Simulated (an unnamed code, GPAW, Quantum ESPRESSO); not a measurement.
# Bands by layer and vacuum level of monolayer T-PbI2, part 2 of 8

Wanted: the bands by layer, the work function or ionisation potential, and valence spectra of monolayer T-PbI2. Spin–orbit coupling is left out of the bands unless a step names it.

unnamed code, Quantum ESPRESSO 7.5 and GPAW 26.7.0; DFT, LDA, plane-wave PAW, default files, scalar-relativistic (the session's first sound run).

So far, gap on the k-mesh (eV): step 2 (the crystal that the slab is cut from) 2.18.

## (3) Relaxing the atoms

System of this step: PbI2. The cell holds 3 atoms: 2 I and 1 Pb. Cell: a = 4.632 Å, b = 4.632 Å, c = 18.719 Å, α = 90.0°, β = 90.0°, γ = 120.0°. It derives from PbI2. How the cell was made: sheets cut from a layered crystal; 1 sheet. Regions: L1, 1 atom (1 I); L2, 1 atom (1 Pb); L3, 1 atom (1 I). Vacuum lies along c.

The cut or typed positions aren't at rest, and spectra shift with geometry, so the relaxation comes first. A dispersion term is on. Its parameters are those fitted for PBE, a rough choice beside LDA, which binds strongly by itself.

input.yaml reads:

```yaml
crystal:
  lattice:
    - [4.631695548, 0.0, 0.0]
    - [-2.315847774, 4.011166007, 0.0]
    - [0.0, 0.0, 18.7187663885]
  atoms:
    - { symbol: I, position: [0.0, 0.0, 0.599332571] }
    - { symbol: Pb, position: [0.666666667, 0.333333333, 0.499987271] }
    - { symbol: I, position: [0.333333333, 0.666666667, 0.400667429] }
kpoints:
  mp_grid: { grid: [6, 6, 1] }
scf:
  occupations: { method: fermi_dirac, width: 0.02 }
  n_extra_bands: 8
hamiltonian:
  xc: lda
  pseudopotentials: { kind: paw }
  dispersion: d3bj
output:
  forces: true
  write_potential: true
  volumetric_format: []
relax:
  f_tol: 0.03
  max_steps: 45
```

The run is started by

```console
> dft run input.yaml --threads 8 --pin off --max-ram 14336MiB --backend cpu --events-out ev --progress --plain --runs-dir out
```

Numbers of over 12 decimals in the logs are rounded to 6 here.

Output:

```text
Warning: the atoms were moved onto the symmetric positions of the space group found under crystal.symmetry.tolerance 1.0e-5 (fractional; no operation is sought that the atoms, as they stand in a round, miss by more than twice it, and no atom is moved by as much as it), and the run uses the moved positions. Before a round's move an operation carried an atom to 3.18e-4 Å from where it should land, the largest such dist [...]
Warning: the engine holds no damping parameters fitted to this dispersion correction and functional, so the run takes those fitted to pbe (hamiltonian.dispersion, under Limitations)
[...]
Crystal: 3 atoms, lattice volume = 347.767 Å³
Basis set: ecut = 420 eV, 6813 PW (Γ)
Bands: 32, of which v1, the nominal top of the filled ones, is band 24 counted from 1 (23 counted from 0)
Symmetry: 12 space group operations
[...]
k-points: 7 of 36
[...]
SCF iter   1: F=—  HF=-26316.259665 eV  |F-HF|=—  |Δ(HF+E_count)|=         —  Δρ=2.63e-3  dr2=3.17e-2  ethr=1.77e-3  ⟨swp⟩=12.4  Hψ=1447  notcnv=0
[...]
SCF iter   6: F=-26316.252811 eV  HF=-26316.252811 eV  |F-HF|=3.22e-8  |Δ(HF+E_count)|=   1.01e-6  Δρ=5.30e-6  dr2=1.72e-7  ethr=1.02e-8  ⟨swp⟩=8.7  Hψ=1576  notcnv=0
SCF 1 converged in 6 iterations: F = -26316.252811 eV  dr2 = 1.72e-7
[...]
relax step   1: F+E_penalty+E_count = -26316.25281087 eV  Δ(F+E_penalty+E_count) = +0.000e0 eV  max|allowed force component| = 4.061e-1 eV/Å  Δτ_max = 0.0000 Å  (6 SCF iters, dr2 threshold 2.25e-5 eV, accepted)
[...]
iter 1 solved again at ethr=4.41e-5 eV; its pass at ethr=3.10e-3 eV (dr2=2.12e-2 eV) is discarded
SCF iter   1: F=—  HF=-26316.309328 eV  |F-HF|=—  |Δ(HF+E_count)|=         —  Δρ=2.07e-3  dr2=2.75e-2  ethr=4.41e-5  ⟨swp⟩=2.0  Hψ=1033  notcnv=0  defer=18
eigensolver tolerance schedule calibrated: the retry pair's looser diagonalisation under-reported the residual by θ = 0.23 (0.12/decade); ethr = c·dr2/N_el runs at the constant in force after the calibration composes with the one it found (an armed cap, an earlier calibration), c = 6.5e-2
[...]
SCF iter   2: F=—  HF=-26316.302898 eV  |F-HF|=—  |Δ(HF+E_count)|=   6.43e-3  Δρ=9.64e-4  dr2=3.54e-3  ethr=3.74e-5  ⟨swp⟩=4.3  Hψ=425  notcnv=0  defer=18
[...]
SCF iter   5: F=-26316.302088 eV  HF=-26316.302088 eV  |F-HF|=1.24e-7  |Δ(HF+E_count)|=   2.53e-6  Δρ=1.64e-5  dr2=6.61e-7  ethr=1.40e-8  ⟨swp⟩=11.7  Hψ=1849  notcnv=0
SCF 2 converged in 5 iterations: F = -26316.302088 eV  dr2 = 6.61e-7
relax step   2: F+E_penalty+E_count = -26316.30208793 eV  Δ(F+E_penalty+E_count) = -4.928e-2 eV  max|allowed force component| = 5.873e-2 eV/Å  Δτ_max = 0.1378 Å  (5 SCF iters, dr2 threshold 1.03e-5 eV, accepted)
SCF iter   1: F=—  HF=-26316.303058 eV  |F-HF|=—  |Δ(HF+E_count)|=         —  Δρ=2.62e-4  dr2=4.00e-4  ethr=9.90e-6  ⟨swp⟩=5.4  Hψ=647  notcnv=0  defer=19
[...]
SCF iter   5: F=-26316.303041 eV  HF=-26316.303041 eV  |F-HF|=1.64e-9  |Δ(HF+E_count)|=   9.10e-8  Δρ=2.99e-6  dr2=1.64e-8  ethr=2.08e-10  ⟨swp⟩=10.0  Hψ=1459  notcnv=0
SCF 3 converged in 5 iterations: F = -26316.303041 eV  dr2 = 1.64e-8
relax step   3: F+E_penalty+E_count = -26316.30304103 eV  Δ(F+E_penalty+E_count) = -9.531e-4 eV  max|allowed force component| = 5.943e-3 eV/Å  Δτ_max = 0.0181 Å  (5 SCF iters, accepted)
NSCF: frozen V_eff on 7 k-points
the band table was solved once a step of the walk had ended and its energy, with any forces and stress, was formed, with the checks that follow a solve (1391 applications of the Hamiltonian). They found nothing against the state; the energy, forces and stress were not computed again (output.eigenvalues in the input reference)
WARN: The output density's exchange-correlation potential varies sharply where the density is thin. Do not read a vacuum level from v_tot or v_xc, or from such a field of the output density. On a cell that repeats whose density bears no net charge and no dipole along the vacuum's axis use v_es (v_loc + v_h of the components); under efield.dipole_correction with no amplitude use v_es + v_field, which holds any externa [...]
SCF converged after 5 iterations
Free energy (F): -26316.303041 eV
[...]
Internal energy: -26316.303041 eV  (E = F + TS)
E sigma→0 (E₀):  -26316.303041 eV
Fermi energy:    -1.418325 eV
[...]
--- Forces (eV/Å), atoms counted from 1 ---
  atom   1  I     -0.00000000     0.00000000    -0.00594299
  atom   2  Pb    -0.00000000    -0.00000000     0.00000000
  atom   3  I      0.00000000    -0.00000000     0.00594299
  max |Σ_I F_I| component: 4.63e-18 eV/Å
--- Band table (eV; the first three rows and the last of 7) ---
  k-point 0: bands = [... 20 lower, -3.3933, -3.2161, -3.2161, -3.0177, -0.3290, 0.8128, 0.8128, 3.1986, ... 4 higher]
  k-point 1: bands = [... 20 lower, -3.7147, -3.3549, -3.1392, -2.5980, 0.2471, 0.9894, 1.1211, 3.6120, ... 4 higher]
  k-point 2: bands = [... 20 lower, -4.1572, -3.2859, -3.1819, -2.8296, 0.5929, 1.5919, 1.9129, 3.4309, ... 4 higher]
  k-point 6: bands = [... 20 lower, -4.7520, -3.3393, -3.3393, -2.5382, 1.6985, 1.6985, 2.0667, 4.3642, ... 4 higher]
--- Relaxed structure (3 steps of the walk, 3 accepted, 0 SCFs on fresh bases) ---
  F+E_penalty+E_count = -26316.30304103 eV   max|allowed force component| = 5.943e-3 eV/Å
  atoms:
    - { symbol: I, position: [0, 0, 0.592935] }
    - { symbol: Pb, position: [0.666667, 0.333333, 0.499995757] }
    - { symbol: I, position: [0.333333, 0.666667, 0.407056] }
```

Elapsed: 2 s, on 8 threads of AMD EPYC 7B13 (Zen 3), shared host; peak memory 0.75 GiB.

The steps of the relaxation:

| step | energy less that of the first step (eV) | largest force component (eV/Å) |
| --- | --- | --- |
| 1 | 0.0000 | 0.4061 |
| 2 | -0.0493 | 0.0587 |
| 3 | -0.0502 | 0.0059 |

The run keeps the 12 symmetry operations that it works with, so distortions that break them were not tested.

The atoms that moved most (Å):

| atom | dx | dy | dz | length |
| --- | --- | --- | --- | --- |
| I1 | 0.000 | 0.000 | -0.120 | 0.120 |
| I3 | 0.000 | 0.000 | 0.120 | 0.120 |

The relaxed structure:

```cif
data_structure
_symmetry_space_group_name_H-M 'P 1'
_symmetry_Int_Tables_number 1
_cell_length_a 4.6317
_cell_length_b 4.6317
_cell_length_c 18.7188
_cell_angle_alpha 90.000
_cell_angle_beta 90.000
_cell_angle_gamma 120.000
_cell_volume 347.77
loop_
_atom_site_label
_atom_site_type_symbol
_atom_site_fract_x
_atom_site_fract_y
_atom_site_fract_z
_atom_site_occupancy
I1 I 0.00000 0.00000 0.59294 1
Pb2 Pb 0.66667 0.33333 0.50000 1
I3 I 0.33333 0.66667 0.40706 1
```

Numbers from this step:

```
free energy                                                         : -26316.3030 eV
Fermi energy                                                        : -1.418 eV
gap on the k-mesh                                                   : 2.209 eV
ionisation potential, upper face                                    : 6.563 eV
upper vacuum level less the lowest empty level (Kohn–Sham affinity) : 4.354 eV
ionisation potential, lower face                                    : 6.563 eV
```

The relaxation ends 17 meV an atom lower, with a largest force component of 0.0059 eV/Å.

## (4) Bands by layer

The main run: bands along the zone's path, the projected DOS and the planar potential.

input.yaml reads:

```yaml
crystal:
  lattice:
    - [4.6316955479, 0.0, 0.0]
    - [-2.315847774, 4.0111660071, 0.0]
    - [0.0, 0.0, 18.7187663885]
  atoms:
    - { symbol: I, position: [0.0, 0.0, 0.5929351691] }
    - { symbol: Pb, position: [0.6666666667, 0.3333333333, 0.499995757] }
    - { symbol: I, position: [0.3333333333, 0.6666666667, 0.4070563449] }
kpoints:
  mp_grid: { grid: [6, 6, 1] }
scf:
  occupations: { method: fermi_dirac, width: 0.02 }
  n_extra_bands: 9
hamiltonian:
  xc: lda
  pseudopotentials: { kind: paw }
output:
  forces: true
  write_potential: true
  volumetric_format: []
  efg: { contact_densities: true }
  dos:
    projected: true
    de: 0.05
    e_range: [-30, 12]
    method: { smearing: { sigma: 0.12, scheme: gaussian } }
  eigenstates:
    kpoints:
      - [0.33333333, 0.33333333, 0.0]
      - [0.31666667, 0.31666667, 0.0]
      - [0.3, 0.3, 0.0]
      - [0.28333333, 0.28333333, 0.0]
      - [0.26666667, 0.26666667, 0.0]
      - [0.25, 0.25, 0.0]
      # [... 40 more points ...]
      - [0.36666667, 0.26666667, 0.0]
      - [0.35, 0.3, 0.0]
    e_range: [-8.0, 6.0]
    unfold:
      supercell_matrix: [[1, 0, 0], [0, 1, 0], [0, 0, 1]]
      layers:
        axis: 3
        edges: [0.193367, 0.430291, 0.467942, 0.532049, 0.569706, 0.806624]
```

Output:

```text
[...]
Crystal: 3 atoms, lattice volume = 347.767 Å³
Basis set: ecut = 420 eV, 6813 PW (Γ)
Bands: 33, of which v1, the nominal top of the filled ones, is band 24 counted from 1 (23 counted from 0)
Symmetry: 12 space group operations
[...]
k-points: 7 of 36
[...]
SCF iter   1: F=—  HF=-26315.657258 eV  |F-HF|=—  |Δ(HF+E_count)|=         —  Δρ=2.62e-3  dr2=2.41e-2  ethr=1.77e-3  ⟨swp⟩=11.4  Hψ=1498  notcnv=0  defer=1
[...]
SCF iter   7: F=-26315.652879 eV  HF=-26315.652879 eV  |F-HF|=3.65e-9  |Δ(HF+E_count)|=   2.79e-8  Δρ=1.65e-6  dr2=9.21e-9  ethr=2.08e-10  ⟨swp⟩=20.4  Hψ=1976  notcnv=0
SCF 1 converged in 7 iterations: F = -26315.652879 eV  dr2 = 9.21e-9
[...]
SCF converged after 7 iterations
Free energy (F): -26315.652879 eV
[...]
Internal energy: -26315.652879 eV  (E = F + TS)
E sigma→0 (E₀):  -26315.652879 eV
Fermi energy:    -1.418295 eV
[...]
--- Forces (eV/Å), atoms counted from 1 ---
  atom   1  I     -0.00000000    -0.00000000     0.06886743
  atom   2  Pb     0.00000000     0.00000000     0.00000000
  atom   3  I      0.00000000     0.00000000    -0.06886743
  max |Σ_I F_I| component: 4.63e-18 eV/Å
[...]
atom   1  I  V_zz =    -5.594003   η = 0.0000   by run symmetry: allowed
            electrostatic potential = -8878.937957 V   contact ρ = 1597661.137261 e/Å³
  atom   2  Pb V_zz =    +3.934757   η = 0.0000   by run symmetry: allowed
            electrostatic potential = -17466.045466 V   contact ρ = 16469377.456895 e/Å³
  atom   3  I  V_zz =    -5.594003   η = 0.0000   by run symmetry: allowed
            electrostatic potential = -8878.937957 V   contact ρ = 1597661.137261 e/Å³
--- Band table (eV; the first three rows and the last of 7) ---
  k-point 0: bands = [... 20 lower, -3.3933, -3.2160, -3.2160, -3.0177, -0.3289, 0.8128, 0.8128, 3.1988, ... 5 higher]
  k-point 1: bands = [... 20 lower, -3.7147, -3.3549, -3.1392, -2.5980, 0.2471, 0.9894, 1.1212, 3.6122, ... 5 higher]
  k-point 2: bands = [... 20 lower, -4.1571, -3.2859, -3.1819, -2.8296, 0.5929, 1.5920, 1.9129, 3.4309, ... 5 higher]
  k-point 6: bands = [... 20 lower, -4.7520, -3.3393, -3.3393, -2.5382, 1.6986, 1.6986, 2.0667, 4.3642, ... 5 higher]
```

Run time: 4.2 s. Hardware: 8 threads; peak memory 0.99 GiB; 26 s of CPU time.

This step gave:

```yaml
free_energy: -26315.6529 eV
share_of_occupied_states_in_no_projected_shell: 0.0031 of the occupied states in the window
```

A(k,E), total over k along the path and E. Zero: valence-band maximum.

Ten even steps from '_' (0.01 eV⁻¹) to '@' (5.72 eV⁻¹), each cell a mean:
```
____________________..::::::..__________....::::....________
____________________________________________........________
++======--::..______________________..::----------------==++
::::::----------::....________..--==--::..........::----::::
________..::::------==========--::......::::::::::..________
________________..::::..__....::::::....____________________
____________________..::::::..______________________________
____________________________________________________________
____________________________________________________________
____________________________________________________________
::::::::::::::::::::::::..::::::::::::::............::::::::
==----------====++****%%@@%%**++======++++********++========
......::::--------==++++==++++++++==--::....................
....::::::::::--==::..______..::------============--::::....
++====--====--..__________________..::::..........::::--==++
..........______________________________..::::::::::::::::..
____________________________________________________________
____________________________________________________________
____________________________________________________________
____________________________________________________________
____________________________________________________________
__________________..............____________________________
```
Columns: k along the path (Å⁻¹) from 0 to 2.14; rows upwards: E (eV) from -6.58 to 5.84.

A(k,E), top over k along the path and E. Zero: valence-band maximum.

Ten even steps from '_' (0.00 eV⁻¹) to '@' (1.81 eV⁻¹), each cell a mean:
```
____________________..::::::..__________............________
____________________________________________________________
------::::..________________________..::::::::::::::::::----
......::::::::::..______________..::::....________..::::....
__________....::::..::......::::..____..............________
________________......______..........______________________
______________________........______________________________
____________________________________________________________
____________________________________________________________
____________________________________________________________
::::::::::::::::::::::......::::::::::::::..........::::::::
====--------====++**##%%@@@@##++++====++++********++========
....::::----------==++++==++++++++==--::....................
....::::::..::----::..______..::::::----------------::::....
====--------::..__________________..::......____....::--====
........________________________________..........::........
____________________________________________________________
____________________________________________________________
____________________________________________________________
____________________________________________________________
____________________________________________________________
____________________________________________________________
```
Columns: k along the path (Å⁻¹) from 0 to 2.14; rows upwards: E (eV) from -6.58 to 5.84.

A(k,E), middle over k along the path and E. Zero: valence-band maximum.

Values in eV⁻¹, 12 rows by 16 columns, each cell a mean:
```
0.05 0.05 0.05 0.04 0.04 0.04 0.06 0.05 0.04 0.05 0.09 0.17 0.20 0.15 0.07 0.05
0.68 0.63 0.49 0.37 0.22 0.08 0.06 0.07 0.12 0.41 0.53 0.54 0.54 0.54 0.63 0.68
0.06 0.12 0.26 0.39 0.56 0.66 0.69 0.68 0.62 0.35 0.22 0.18 0.17 0.18 0.11 0.06
0.01 0.02 0.02 0.03 0.06 0.13 0.15 0.14 0.11 0.06 0.03 0.02 0.02 0.02 0.02 0.01
0.01 0.01 0.02 0.02 0.02 0.02 0.03 0.02 0.02 0.02 0.02 0.01 0.01 0.01 0.01 0.01
0.10 0.11 0.12 0.13 0.13 0.13 0.10 0.12 0.13 0.13 0.10 0.06 0.05 0.08 0.11 0.10
0.17 0.16 0.16 0.20 0.23 0.36 0.46 0.42 0.31 0.23 0.21 0.24 0.25 0.20 0.17 0.17
0.16 0.22 0.29 0.31 0.26 0.11 0.04 0.06 0.18 0.27 0.26 0.27 0.28 0.28 0.24 0.16
0.28 0.23 0.13 0.04 0.02 0.01 0.01 0.01 0.02 0.04 0.12 0.15 0.16 0.16 0.21 0.28
0.01 0.01 0.01 0.01 0.01 0.01 0.01 0.01 0.01 0.01 0.01 0.01 0.01 0.01 0.01 0.01
0.01 0.00 0.00 0.00 0.01 0.01 0.01 0.01 0.01 0.01 0.00 0.00 0.00 0.00 0.00 0.01
0.00 0.00 0.00 0.01 0.13 0.24 0.28 0.27 0.18 0.07 0.00 0.00 0.00 0.00 0.00 0.00
```
Columns: k along the path (Å⁻¹) from 0 to 2.14; rows upwards: E (eV) from -6.58 to 5.84.

Peaks of A(k,E) at the labelled points: for each region the eleven nearest the zero at most, each over 6 % of that point's highest, and the highest may be left out; weight and spread sum the levels within three half widths or 0.3 eV, so near peaks share levels. Peaks of the spectral function, the first 40 of 58 rows:

| point | weight on | E (eV) | A (1/eV) | weight near the peak | rms spread of levels (eV) |
| --- | --- | --- | --- | --- | --- |
| K | total | -2.56 | 4.612 | 3 | 0.167 |
| K | total | -2.24 | 2.856 | 3 | 0.167 |
| K | total | -0.8 | 4.376 | 2 | 0 |
| K | total | 0 | 2.299 | 1 | 0 |
| K | total | 4.24 | 4.565 | 3 | 0.174 |
| K | total | 4.58 | 2.763 | 3 | 0.174 |
| K | top | -2.56 | 1.203 | 0.843 | 0.173 |
| K | top | -2.22 | 0.898 | 0.843 | 0.173 |
| K | top | -0.8 | 1.441 | 0.659 | 0 |
| K | top | 0 | 0.826 | 0.363 | 0 |
| K | top | 4.24 | 0.896 | 0.638 | 0.18 |
| K | top | 4.6 | 0.665 | 0.638 | 0.18 |
| K | middle | -2.56 | 0.965 | 0.491 | 0.102 |
| K | middle | -0.8 | 0.432 | 0.196 | 0 |
| K | middle | 0 | 0.243 | 0.105 | 0 |
| K | middle | 4.24 | 1.692 | 0.875 | 0.113 |
| Γ | total | -6.5 | 2.131 | 1 | 0 |
| Γ | total | -0.9 | 7.216 | 6 | 0.173 |
| Γ | total | -0.7 | 6.936 | 6 | 0.173 |
| Γ | total | 2.2 | 2.227 | 1 | 0 |
| Γ | total | 3.36 | 4.301 | 2 | 0 |
| Γ | total | 5.74 | 2.453 | 2 | 0.202 |
| Γ | top | -6.5 | 0.299 | 0.14 | 0 |
| Γ | top | -0.9 | 2.285 | 1.883 | 0.165 |
| Γ | top | -0.7 | 2.282 | 1.883 | 0.165 |
| Γ | top | 2.2 | 0.485 | 0.219 | 0 |
| Γ | top | 3.36 | 0.604 | 0.276 | 0 |
| Γ | top | 5.74 | 0.889 | 0.737 | 0.202 |
| Γ | middle | -6.5 | 0.924 | 0.435 | 0 |
| Γ | middle | -0.9 | 0.729 | 0.642 | 0.199 |
| Γ | middle | -0.52 | 0.613 | 0.642 | 0.199 |
| Γ | middle | 2.22 | 0.309 | 0.129 | 0 |
| Γ | middle | 3.36 | 1.839 | 0.866 | 0 |
| Γ | middle | 5.74 | 0.168 | 0.109 | 0.194 |
| M | total | -2.94 | 2.227 | 1 | 0 |
| M | total | -1.88 | 2.932 | 2 | 0.116 |
| M | total | -1.7 | 2.955 | 2 | 0.116 |
| M | total | -0.68 | 5.273 | 3 | 0.08 |
| M | total | 3.22 | 2.2 | 1 | 0 |
| M | total | 4.3 | 2.488 | 2 | 0.189 |

(Continued in part 3 of 8.)

[Logs are printed without paths, hosts, clocks, repeated set-up lines and the standing remarks that a program may print on its own settings, such as how far it seeks lower states.]

[Hosts, paths, dates, database ids (printed as entryN), source tags and the programs' standing remarks are cut or masked in the printed files.]

[Maps of the electrostatic potential energy from the unnamed code leave out the sawtooth potential of an applied field or a dipole correction, so their vacuum need not be flat; work functions include it.]
